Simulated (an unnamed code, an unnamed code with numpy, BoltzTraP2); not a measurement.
# CdTe: Seebeck coefficient, 600 K against p-type doping, fitted and tested on a withheld row

The database entry behind the starting cell differs from later determinations by our own check (an axis about 1.1 % short against later determinations), so it need not match the best structure at ambient conditions.

System: CdTe, 1 Cd and 1 Te in the cell, space group F-43m. Cell as run: a = 4.533, b = 4.533, c = 4.533 Å, angles 60.0, 60.0, 60.0°, 2 atoms. From the study “CdTe: band edges, effective masses and transport”.

Method: DFT LDA, scalar-relativistic, plane waves, PAW (unnamed code). Settings shared by all rows: cutoff 420 eV, Gaussian occupations. The valence top is 3-fold degenerate, so holes have several branches whose masses depend on direction. Spin–orbit coupling, left out here, would split a branch off, which lowers the hole density of states and the p-type Seebeck coefficient. Semilocal functionals usually give gaps that are too small, and light masses that are too light along with them. Spin–orbit coupling is left out, which can shift and split bands of the heavier elements.

Boltzmann transport in rigid bands with a constant relaxation time, without phonon drag. Mean of the diagonal.

Results; the value marked ? is withheld:

| p-type doping (cm⁻³) | Seebeck coefficient, 600 K (μV/K) |
| --- | --- |
| 1.000e17 | 240.9 |
| 1.000e18 | 629.5 |
| 3.000e18 | 545.8 |
| 1.000e19 | ? |
| 3.000e19 | 349.7 |
| 1.000e20 | 248.7 |
| 3.000e20 | 162.5 |
| 1.000e21 | 88.7 |

**Question.** Choose a law, fit it, and give the withheld Seebeck coefficient, 600 K (p-type doping = 1.000e19 cm⁻³).

**Law.** For a non-degenerate semiconductor the Seebeck coefficient moves by (k/e) ln 10 = 198 μV/K for each decade of carriers, a straight line in log10 n. Only rows with |S| over 200 μV/K (a picked bound, near the onset of degeneracy) and past any maximum of |S| are used. In symbols, S = c0 + c1 log10 n, with Seebeck coefficient, 600 K in μV/K.

**Fit.** Least squares on 3 rows: the means are 19.318 for log10 n and 381.4 for the value; the sums about the means are Sxx = 1.19769 and Sxy = -233.802. So c1 = Sxy/Sxx = -195.212 and c0 = 381.4 − c1 × 19.318 = 4152.5.

| p-type doping (cm⁻³) | log10 n | computed | fit | computed − fit |
| --- | --- | --- | --- | --- |
| 3.000e18 | 18.477 | 545.8 | 545.57 | 0.23 |
| 3.000e19 | 19.477 | 349.7 | 350.36 | -0.66 |
| 1.000e20 | 20 | 248.7 | 248.26 | 0.44 |

The slope is -195 μV/K a decade, 98 % of the non-degenerate 198.

**Prediction.** At p-type doping = 1.000e19 cm⁻³, log10 n = 19, so the law predicts 443.47 μV/K. The computed value is 443.5 μV/K, within one unit of its last digit of the prediction. The row lies between fitted rows, so this is an interpolation.

Wall times in the study that this comes from, which may hold more runs than are used here (unnamed code, LDA, CdTe, 2 atoms, cutoff 420 eV), all on 4 threads of Intel Xeon Platinum 8488C (Sapphire Rapids), shared host:

| run | k-mesh | dense mesh | wall time |
| --- | --- | --- | --- |
| SCF | 6×6×6 | – | 0.54 s |
| SCF | 8×8×8 | – | 0.98 s |
| SCF, dense-mesh levels and bands, from a saved state | 8×8×8 | 18×18×18 | 4.4 s |
| SCF and states at listed k-points, from a saved state | 8×8×8 | – | 2.5 s |

[Hosts, paths, dates, database ids (printed as entryN), source tags and the programs' standing remarks are cut or masked in the printed files.]
